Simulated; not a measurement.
# Hyperfine shifts in LiFePO4 from spin-polarised DFT

Aim: the shifts that the unpaired electrons of Fe give to the NMR lines of 7Li, 31P and 17O in LiFePO4 at 298 K.

Program: an electronic-structure code. Level of theory: DFT, PBEsol+U, plane-wave PAW, default files (PAW set soft_2), collinear spin, scalar-relativistic. Results are calculated unless marked as measured.

**1. Starting point**

It takes space group Cc (No. 9, monoclinic). The conventional cell has a = 5.143 Å, b = 8.936 Å, c = 8.203 Å, α = 90.00°, β = 94.56°, γ = 90.00°. Nearest to Fe lie 4 O at 1.95 to 2.02 Å. Nearest to P lie 4 O at 1.53 to 1.56 Å. Nearest to O lie 1 P at 1.53 Å and 1 Fe at 1.95 Å. Nearest to O lie 1 P at 1.56 Å and 1 Li at 1.90 Å and 1 Fe at 1.99 Å. Nearest to O lie 1 P at 1.56 Å and 1 Li at 1.96 Å and 1 Fe at 2.00 Å. Nearest to O lie 1 P at 1.55 Å and 1 Li at 1.85 Å and 1 Fe at 2.02 Å. Farther neighbours and most contacts between anions are not listed.

The cell is a computed entry of the Materials Project; it need not be the form that is stable at ambient conditions. The atoms were relaxed beforehand at this level of theory at fixed cell, with all moments parallel.

**2. All moments parallel**

The hyperfine field is read from the state with all Fe moments parallel, which stands for the saturated paramagnet. A Hubbard U holds the open shell closer to the ion than the plain functional does, which changes how much spin reaches the ligands.

The input, input.yaml:

```yaml
crystal:
  lattice:
    - [2.571368, -4.468232, 0.0]
    - [2.571368, 4.468232, 0.0]
    - [-0.651816, 0.0, 8.177387]
  atoms:
    - { symbol: Fe, position: [0.6153529866, 0.2950260908, 0.8056016962], spin: 4.0 }
    - { symbol: Fe, position: [0.2950260908, 0.6153529866, 0.3056016962], spin: 4.0 }
    - { symbol: P, position: [0.6643898831, 0.2773751462, 0.194537417] }
    - { symbol: P, position: [0.2773751462, 0.6643898831, 0.694537417] }
    - { symbol: O, position: [0.6134020894, 0.5314323379, 0.2566115754] }
    - { symbol: O, position: [0.8898267243, 0.2513783662, 0.315018532] }
    - { symbol: O, position: [0.8158078136, 0.364885161, 0.0296048006] }
    - { symbol: O, position: [0.3695092857, -0.0303870861, 0.1758030769] }
    - { symbol: O, position: [0.5314323379, 0.6134020894, 0.7566115754] }
    - { symbol: O, position: [0.2513783662, 0.8898267243, 0.815018532] }
    - { symbol: O, position: [0.364885161, 0.8158078136, 0.5296048006] }
    - { symbol: O, position: [-0.0303870861, 0.3695092857, 0.6758030769] }
    - { symbol: Li, position: [0.7999136014, 1.0575515998, 0.5142219018] }
    - { symbol: Li, position: [1.0575515998, 0.7999136014, 1.0142219018] }
magnetization:
  spin_polarized: true
kpoints:
  mp_grid: { grid: [6, 6, 3] }
scf:
  lower_state_search: "off"
  occupations: { method: fermi_dirac, width: 0.02 }
hamiltonian:
  xc: pbesol
  hubbard: [{ species: Fe, l: d, u_eff: 4 }]
output:
  efg:
    contact_densities: true
    quadrupole_moments_barn: { O: -0.02558, Li: -0.0401 }
  forces: false
  write_density: true
  write_potential: true
  elf: true
  volumetric_format: npy
```

Command:

```bash
> dft run input.yaml --threads 4 --pin off --max-ram 8192MiB --backend cpu --events-out ev --progress --plain --runs-dir out
```

Numbers of over 12 decimals in the logs are rounded to 6 here.

Output:

```text
[a pick of lines, long numbers rounded; other set-up, energy and force rows are left out]
Functional definition: PBEsol
Crystal: 14 atoms, lattice volume = 187.908 Å³
Basis set: ecut = 420 eV, 3691 PW (Γ)
Symmetry: 2 space group operations
Magnetic group: BNS 9.37 (UNI 44), of the structure as read, at distance tolerance 5.7e-5 Å
k-points: 34 of 108 (time reversal used)
Functional: x = pbesol(κ = 0.804, μ = 0.123457), c = pbesol(β = 0.046)
SCF iter   1: F=—  HF=-15290.034353 eV  |F-HF|=—  |Δ(HF+E_count)|=         —  Δρ=2.82e-1 (↑7.85e-2 ↓2.82e-1)  dr2=2.55e2  dr2_m=2.08e1  M=2.898 μB ∫|m|=3.107 μB  β_m=0.30  ethr=3.10e-3  ⟨swp⟩=7.2  Hψ=20253  notcnv=0  defer=95
preconditioner: auto → Kerker (q_TF=auto, 2.439 Å⁻¹)  [metal: Δε(μ)=0.018 eV  Ē_g=14.417 eV  σ=0.020 eV  W_gap=0.21  n_scr=36 (ndim 8)  ℏωp=23.6 eV  f_vac=0.106  D(μ)=11.22/eV (n_scr^D=108)]
SCF iter   2: F=—  HF=-15278.167781 eV  |F-HF|=—  |Δ(HF+E_count)|=    1.19e1  Δρ=7.05e-2 (↑6.45e-2 ↓7.05e-2)  dr2=2.17e1  dr2_m=4.31e-1  M=8.053 μB ∫|m|=8.154 μB  β_m=0.30  ethr=3.10e-3  ⟨swp⟩=4.6  Hψ=11082  notcnv=0  defer=643
preconditioner: auto → Resta (q_TF=auto, 2.439 Å⁻¹)  ε∞=3.7  [insulator: Δε(μ)=0.045 eV  Ē_g=14.037 eV  σ=0.020 eV  W_gap=0.50  n_scr=36 (ndim 8)  ℏωp=23.0 eV  f_vac=0.099  D(μ)=3.02/eV (n_scr^D=22)  ε∞_Penn≈3.7]
SCF iter   3: F=—  HF=-15274.229264 eV  |F-HF|=—  |Δ(HF+E_count)|=    3.94e0  Δρ=4.44e-2 (↑3.06e-2 ↓4.44e-2)  dr2=5.91e0  dr2_m=4.32e-1  M=8.000 μB ∫|m|=8.049 μB  β_m=0.30  ethr=3.10e-3  ⟨swp⟩=2.8  Hψ=9112  notcnv=0  defer=714
SCF iter   4: F=—  HF=-15274.004688 eV  |F-HF|=—  |Δ(HF+E_count)|=   2.25e-1  Δρ=2.22e-2 (↑1.57e-2 ↓2.22e-2)  dr2=9.15e-1  dr2_m=2.60e-1  M=8.000 μB ∫|m|=8.029 μB  β_m=0.30  ethr=3.10e-3  ⟨swp⟩=3.0  Hψ=9290  notcnv=0  defer=728
SCF iter   5: F=—  HF=-15274.346751 eV  |F-HF|=—  |Δ(HF+E_count)|=   3.42e-1  Δρ=1.53e-2 (↑8.36e-3 ↓1.53e-2)  dr2=3.24e-1  dr2_m=1.36e-1  M=8.000 μB ∫|m|=8.033 μB  β_m=0.53  ethr=9.53e-4  ⟨swp⟩=3.2  Hψ=7509  notcnv=0  defer=722
SCF iter   6: F=—  HF=-15274.896595 eV  |F-HF|=—  |Δ(HF+E_count)|=   5.50e-1  Δρ=5.11e-3 (↑4.79e-3 ↓5.11e-3)  dr2=9.41e-2  dr2_m=1.39e-2  M=8.000 μB ∫|m|=8.030 μB  β_m=0.56  ethr=3.38e-4  ⟨swp⟩=3.4  Hψ=7549  notcnv=0  defer=720
SCF iter   7: F=—  HF=-15274.938267 eV  |F-HF|=—  |Δ(HF+E_count)|=   4.17e-2  Δρ=1.06e-3 (↑1.06e-3 ↓1.03e-3)  dr2=1.01e-2  dr2_m=3.07e-4  M=8.000 μB ∫|m|=8.032 μB  β_m=0.67  ethr=9.80e-5  ⟨swp⟩=3.0  Hψ=8585  notcnv=0  defer=716
SCF iter   8: F=—  HF=-15274.948508 eV  |F-HF|=—  |Δ(HF+E_count)|=   1.02e-2  Δρ=7.03e-4 (↑5.15e-4 ↓7.03e-4)  dr2=3.90e-3  dr2_m=1.07e-4  M=8.000 μB ∫|m|=8.031 μB  β_m=0.82  ethr=1.06e-5  ⟨swp⟩=3.4  Hψ=6537  notcnv=0  defer=716
SCF iter   9: F=—  HF=-15274.954652 eV  |F-HF|=—  |Δ(HF+E_count)|=   6.14e-3  Δρ=5.17e-4 (↑2.75e-4 ↓5.17e-4)  dr2=6.84e-4  dr2_m=8.71e-5  M=8.000 μB ∫|m|=8.030 μB  β_m=0.91  ethr=4.06e-6  ⟨swp⟩=3.3  Hψ=6847  notcnv=0  defer=716
SCF iter  10: F=—  HF=-15274.956213 eV  |F-HF|=—  |Δ(HF+E_count)|=   1.56e-3  Δρ=5.00e-4 (↑2.56e-4 ↓5.00e-4)  dr2=4.61e-4  dr2_m=8.01e-5  M=8.000 μB ∫|m|=8.030 μB  β_m=0.95  ethr=7.12e-7  ⟨swp⟩=3.0  Hψ=7714  notcnv=0  defer=716
[...]
SCF iter  20: F=—  HF=-15274.968182 eV  |F-HF|=—  |Δ(HF+E_count)|=   8.93e-4  Δρ=2.08e-4 (↑3.24e-5 ↓2.08e-4)  dr2=2.97e-5  dr2_m=1.91e-5  M=8.000 μB ∫|m|=8.024 μB  β_m=0.41  ethr=5.42e-8  ⟨swp⟩=3.0  Hψ=9331  notcnv=0  defer=714
SCF iter  21: F=—  HF=-15274.968887 eV  |F-HF|=—  |Δ(HF+E_count)|=   7.05e-4  Δρ=2.96e-4 (↑3.04e-5 ↓2.96e-4)  dr2=4.72e-5  dr2_m=3.74e-5  M=8.000 μB ∫|m|=8.022 μB  β_m=0.86  ethr=3.10e-8  ⟨swp⟩=3.9  Hψ=10984  notcnv=0  defer=714
SCF iter  22: F=—  HF=-15274.969082 eV  |F-HF|=—  |Δ(HF+E_count)|=   1.96e-4  Δρ=2.75e-4 (↑7.83e-5 ↓2.75e-4)  dr2=5.76e-5  dr2_m=3.11e-5  M=8.000 μB ∫|m|=8.022 μB  β_m=0.82  ethr=3.10e-8  ⟨swp⟩=3.0  Hψ=9175  notcnv=0  defer=714
SCF iter  23: F=—  HF=-15274.969133 eV  |F-HF|=—  |Δ(HF+E_count)|=   5.10e-5  Δρ=1.10e-4 (↑4.56e-5 ↓1.10e-4)  dr2=1.61e-5  dr2_m=4.31e-6  M=8.000 μB ∫|m|=8.022 μB  β_m=0.75  ethr=3.10e-8  ⟨swp⟩=2.3  Hψ=7365  notcnv=0  defer=714
SCF iter  24: F=—  HF=-15274.969179 eV  |F-HF|=—  |Δ(HF+E_count)|=   4.55e-5  Δρ=2.22e-4 (↑1.51e-5 ↓2.22e-4)  dr2=2.38e-5  dr2_m=2.13e-5  M=8.000 μB ∫|m|=8.021 μB  β_m=0.87  ethr=1.67e-8  ⟨swp⟩=3.3  Hψ=10031  notcnv=0  defer=714  recentre
SCF iter  25: F=—  HF=-15274.969204 eV  |F-HF|=—  |Δ(HF+E_count)|=   2.53e-5  Δρ=1.35e-4 (↑1.17e-5 ↓1.35e-4)  dr2=9.37e-6  dr2_m=7.77e-6  M=8.000 μB ∫|m|=8.022 μB  β_m=0.87  ethr=1.67e-8  ⟨swp⟩=2.5  Hψ=7448  notcnv=0  defer=714
SCF iter  26: F=—  HF=-15274.969255 eV  |F-HF|=—  |Δ(HF+E_count)|=   5.07e-5  Δρ=7.64e-5 (↑1.18e-5 ↓7.64e-5)  dr2=3.39e-6  dr2_m=2.49e-6  M=8.000 μB ∫|m|=8.021 μB  β_m=0.85  ethr=9.76e-9  ⟨swp⟩=3.3  Hψ=9662  notcnv=0  defer=714
SCF iter  27: F=—  HF=-15274.969261 eV  |F-HF|=—  |Δ(HF+E_count)|=   6.61e-6  Δρ=4.81e-5 (↑1.06e-5 ↓4.81e-5)  dr2=1.48e-6  dr2_m=9.77e-7  M=8.000 μB ∫|m|=8.021 μB  β_m=0.91  ethr=3.53e-9  ⟨swp⟩=2.3  Hψ=7132  notcnv=0  defer=714
SCF iter  28: F=—  HF=-15274.969265 eV  |F-HF|=—  |Δ(HF+E_count)|=   3.77e-6  Δρ=1.69e-5 (↑3.73e-6 ↓1.69e-5)  dr2=1.95e-7  dr2_m=1.21e-7  M=8.000 μB ∫|m|=8.021 μB  β_m=0.96  ethr=1.54e-9  ⟨swp⟩=2.0  Hψ=7096  notcnv=0  defer=714
SCF iter  29: F=-15274.969266 eV  HF=-15274.969266 eV  |F-HF|=5.18e-8  |Δ(HF+E_count)|=   9.07e-7  Δρ=5.15e-6 (↑1.54e-6 ↓5.15e-6)  dr2=2.03e-8  dr2_m=1.04e-8  M=8.000 μB ∫|m|=8.021 μB  ethr=1.04e-10  ⟨swp⟩=15.2  Hψ=24471  notcnv=0
SCF 1 converged in 29 iterations: F = -15274.969266 eV  dr2 = 2.03e-8
SCF converged after 29 iterations
Magnetization: 8.0000 μB (52.0000 up, 44.0000 down)
Absolute magnetization: 8.0212 μB (∫|ρ↑−ρ↓|, with the PAW one-centre terms)
Per-site moments (μB) at R_I (Å): [(3.272468, 0.803546), (3.272468, 0.803546), (0.0067543, 0.632014515291), (0.0067543, 0.632015), (0.034193, 0.632014515291), (0.035267, 0.641892), (0.034500, 0.641923), (0.028557, 0.637763), (0.034193, 0.632015), (0.035267, 0.641892), (0.034500, 0.641923), (0.028557, 0.637763), (0.00059621, 0.764411), (0.00059621, 0.764411)]
Free energy (F): -15274.969266 eV
Fermi energy:    5.801418 eV
--- PAW observables at the nuclei: V_zz in 10²¹ V/m², potentials from the cell's mean, atoms counted from 1 ---
  atom   1  Fe V_zz =   +15.767613   η = 0.8999   by run symmetry: allowed
            electrostatic potential = -3199.037328 V   contact ρ = 100331.545286 e/Å³   contact ρ_s (e/Å³): all electrons -3.708755, valence +5.062514
  atom   2  Fe V_zz =   +15.767613   η = 0.8999   by run symmetry: allowed
            electrostatic potential = -3199.037328 V   contact ρ = 100331.545286 e/Å³   contact ρ_s (e/Å³): all electrons -3.708755, valence +5.062514
  atom   3  P  V_zz =    -0.851715   η = 0.4423   by run symmetry: allowed
            electrostatic potential = -1487.776309 V   contact ρ = 15949.913278 e/Å³   contact ρ_s (e/Å³): all electrons +0.360534, valence +0.354214
  atom   4  P  V_zz =    -0.851715   η = 0.4423   by run symmetry: allowed
            electrostatic potential = -1487.776309 V   contact ρ = 15949.913278 e/Å³   contact ρ_s (e/Å³): all electrons +0.360534, valence +0.354214
  atom   5  O  V_zz =    +9.341332   η = 0.2477   by run symmetry: allowed   C_q = -5.7778 MHz
            electrostatic potential = -618.858901 V   contact ρ = 2142.104309 e/Å³   contact ρ_s (e/Å³): all electrons +0.371013, valence +0.433636
  atom   6  O  V_zz =    +7.971316   η = 0.7451   by run symmetry: allowed   C_q = -4.9304 MHz
            electrostatic potential = -618.603082 V   contact ρ = 2142.227405 e/Å³   contact ρ_s (e/Å³): all electrons +0.286452, valence +0.355428
  atom   7  O  V_zz =    +8.721435   η = 0.4675   by run symmetry: allowed   C_q = -5.3944 MHz
            electrostatic potential = -618.641905 V   contact ρ = 2142.208790 e/Å³   contact ρ_s (e/Å³): all electrons +0.426628, valence +0.487388
  atom   8  O  V_zz =    +9.140832   η = 0.4003   by run symmetry: allowed   C_q = -5.6538 MHz
            electrostatic potential = -618.589433 V   contact ρ = 2141.821341 e/Å³   contact ρ_s (e/Å³): all electrons +0.330663, valence +0.382500
  atom   9  O  V_zz =    +9.341332   η = 0.2477   by run symmetry: allowed   C_q = -5.7778 MHz
            electrostatic potential = -618.858901 V   contact ρ = 2142.104309 e/Å³   contact ρ_s (e/Å³): all electrons +0.371013, valence +0.433636
  atom  10  O  V_zz =    +7.971316   η = 0.7451   by run symmetry: allowed   C_q = -4.9304 MHz
            electrostatic potential = -618.603082 V   contact ρ = 2142.227405 e/Å³   contact ρ_s (e/Å³): all electrons +0.286452, valence +0.355428
  atom  11  O  V_zz =    +8.721435   η = 0.4675   by run symmetry: allowed   C_q = -5.3944 MHz
            electrostatic potential = -618.641905 V   contact ρ = 2142.208790 e/Å³   contact ρ_s (e/Å³): all electrons +0.426628, valence +0.487388
  atom  12  O  V_zz =    +9.140832   η = 0.4003   by run symmetry: allowed   C_q = -5.6538 MHz
            electrostatic potential = -618.589433 V   contact ρ = 2141.821341 e/Å³   contact ρ_s (e/Å³): all electrons +0.330663, valence +0.382500
  atom  13  Li V_zz =    +0.213448   η = 0.0697   by run symmetry: allowed   C_q = -0.2070 MHz
            electrostatic potential = -166.822603 V   contact ρ = 93.018950 e/Å³   contact ρ_s (e/Å³): all electrons +0.001833, valence +0.001850
  atom  14  Li V_zz =    +0.213448   η = 0.0697   by run symmetry: allowed   C_q = -0.2070 MHz
            electrostatic potential = -166.822603 V   contact ρ = 93.018950 e/Å³   contact ρ_s (e/Å³): all electrons +0.001833, valence +0.001850
--- Band table (eV; the first three rows and the last of 68) ---
  k-point 0 ↑: bands = ["-83.9102", "-83.9102", "-51.0006", "-51.0006", "-50.0723", "-50.0723", "-49.2051", "-49.2051", "-39.2399", "-39.2399", "-17.1133", "-17.0048", "-14.6119", "-14.5958", "-14.5458", "-14.4845", "-14.3484", "-14.3418", "-4.7757", "-4.6760", "-2.8717", "-2.7825", "-2.5580", "-2.5211", "-2.3611", "-1.9665", "-1.0883", "-1.0162", "-0.8434", "-0.8374", "-0.7770", "-0.6275", "-0.2195", "-0.0642", "-0. [...]
  k-point 1 ↑: bands = ["-83.9102", "-83.9102", "-51.0006", "-51.0006", "-50.0723", "-50.0723", "-49.2051", "-49.2051", "-39.2399", "-39.2399", "-17.0873", "-17.0330", "-14.5961", "-14.5637", "-14.5634", "-14.5070", "-14.3491", "-14.3466", "-4.7556", "-4.7053", "-2.8546", "-2.8101", "-2.5361", "-2.5217", "-2.2623", "-2.0606", "-1.0521", "-1.0149", "-0.8775", "-0.8315", "-0.7589", "-0.6628", "-0.2853", "-0.1406", "0.1 [...]
  k-point 2 ↑: bands = ["-83.9102", "-83.9102", "-51.0006", "-51.0006", "-50.0723", "-50.0723", "-49.2051", "-49.2051", "-39.2399", "-39.2399", "-17.0908", "-16.9948", "-14.6271", "-14.5908", "-14.5680", "-14.4948", "-14.3572", "-14.3429", "-4.7570", "-4.6504", "-2.8324", "-2.7510", "-2.5815", "-2.5243", "-2.4137", "-2.1303", "-1.1944", "-1.0626", "-0.8913", "-0.7681", "-0.6288", "-0.4600", "-0.1974", "-0.0340", "0.0 [...]
  k-point 33 ↓: bands = ["-79.7674", "-79.7674", "-46.3832", "-46.3832", "-46.0517", "-46.0517", "-45.6944", "-45.6944", "-39.2390", "-39.2389", "-16.9359", "-16.8900", "-14.5411", "-14.4840", "-14.4834", "-14.4444", "-14.2640", "-14.2524", "-4.2928", "-4.2648", "-2.6584", "-2.5364", "-2.0664", "-1.9533", "-1.8236", "-1.7277", "-0.0196", "0.0995", "0.2010", "0.2195", "0.4613", "0.5493", "0.8357", "0.9258", "1.1185",  [...]
Occupation matrices written to <dir>
```

Run time: 71 s. Hardware: 4 threads of Arm Neoverse V1, shared host; peak memory 1.1 GiB.

The cell holds 8.00 μB on 2 Fe, so S = 2.00. The contact field is B = (2μ₀/3) μB ρ_s, 7.769 T for 1 e/Å³, and A_iso = γB/(2πS) sums over all ions. The valence part leaves out the polarisation of the shells that the files keep in the core (H has none; for Li and Na most or all inner electrons count as valence):

```tsv
site	atom	atoms in cell	links to Fe	field (T)	valence part (T)	A_iso (MHz)
Li	13	2	3 Fe through links of 93° (1), 103° (1) and 117° (1)	0.0142	0.0144	0.118
P	3	2	4 Fe through links of 109° (1), 124 to 128° (2) and 142° (1)	2.80	2.75	24.2
O(1)	5	2	bonded to 1 Fe at 1.95 Å	2.88	3.37	-8.32
O(2)	6	2	bonded to 1 Fe at 1.99 Å	2.23	2.76	-6.43
O(3)	7	2	bonded to 1 Fe at 2.00 Å	3.31	3.79	-9.57
O(4)	8	2	bonded to 1 Fe at 2.02 Å	2.57	2.97	-7.42
```

Spin density in the bc plane of the conventional cell at fractional x = 0.045, with atoms of Fe and P and Li within 0.2 Å of it.

Ten even steps from '_' (0.0 e/Å³) to '@' (6.9 e/Å³), each cell a mean:
```
__________________________________________________
__________________________________________________
__________________________________________________
__________________________________________________
__________________________________________________
______________________________..==::______________
______________________________--@@**..____________
______________________________..==--______________
__________________________________________________
__________________________________________________
__________________________________________________
__________________________________________________
__________________________________________________
__________________________________________________
__________________________________________________
__________________________________________________
______________..==--______________________________
______________--@@**..____________________________
______________..==::______________________________
__________________________________________________
__________________________________________________
__________________________________________________
```
Columns run along b (8.9 Å), rows up along c (8.2 Å), edges of the conventional cell, whose origin can differ from the input's. Atoms in or near the plane, at fractional coordinates: Fe at (0.34, 0.19), Fe at (0.66, 0.69), P at (0.31, 0.81), P at (0.69, 0.31), Li at (0.13, 0.49), Li at (0.87, 0.99).

[end of part 1 of 2]

[Logs are printed without paths, hosts, clocks, repeated set-up lines and the standing remarks that a program may print on its own settings, such as how far it seeks lower states.]

[Hosts, paths, dates, database ids (printed as entryN), source tags and the programs' standing remarks are cut or masked in the printed files.]
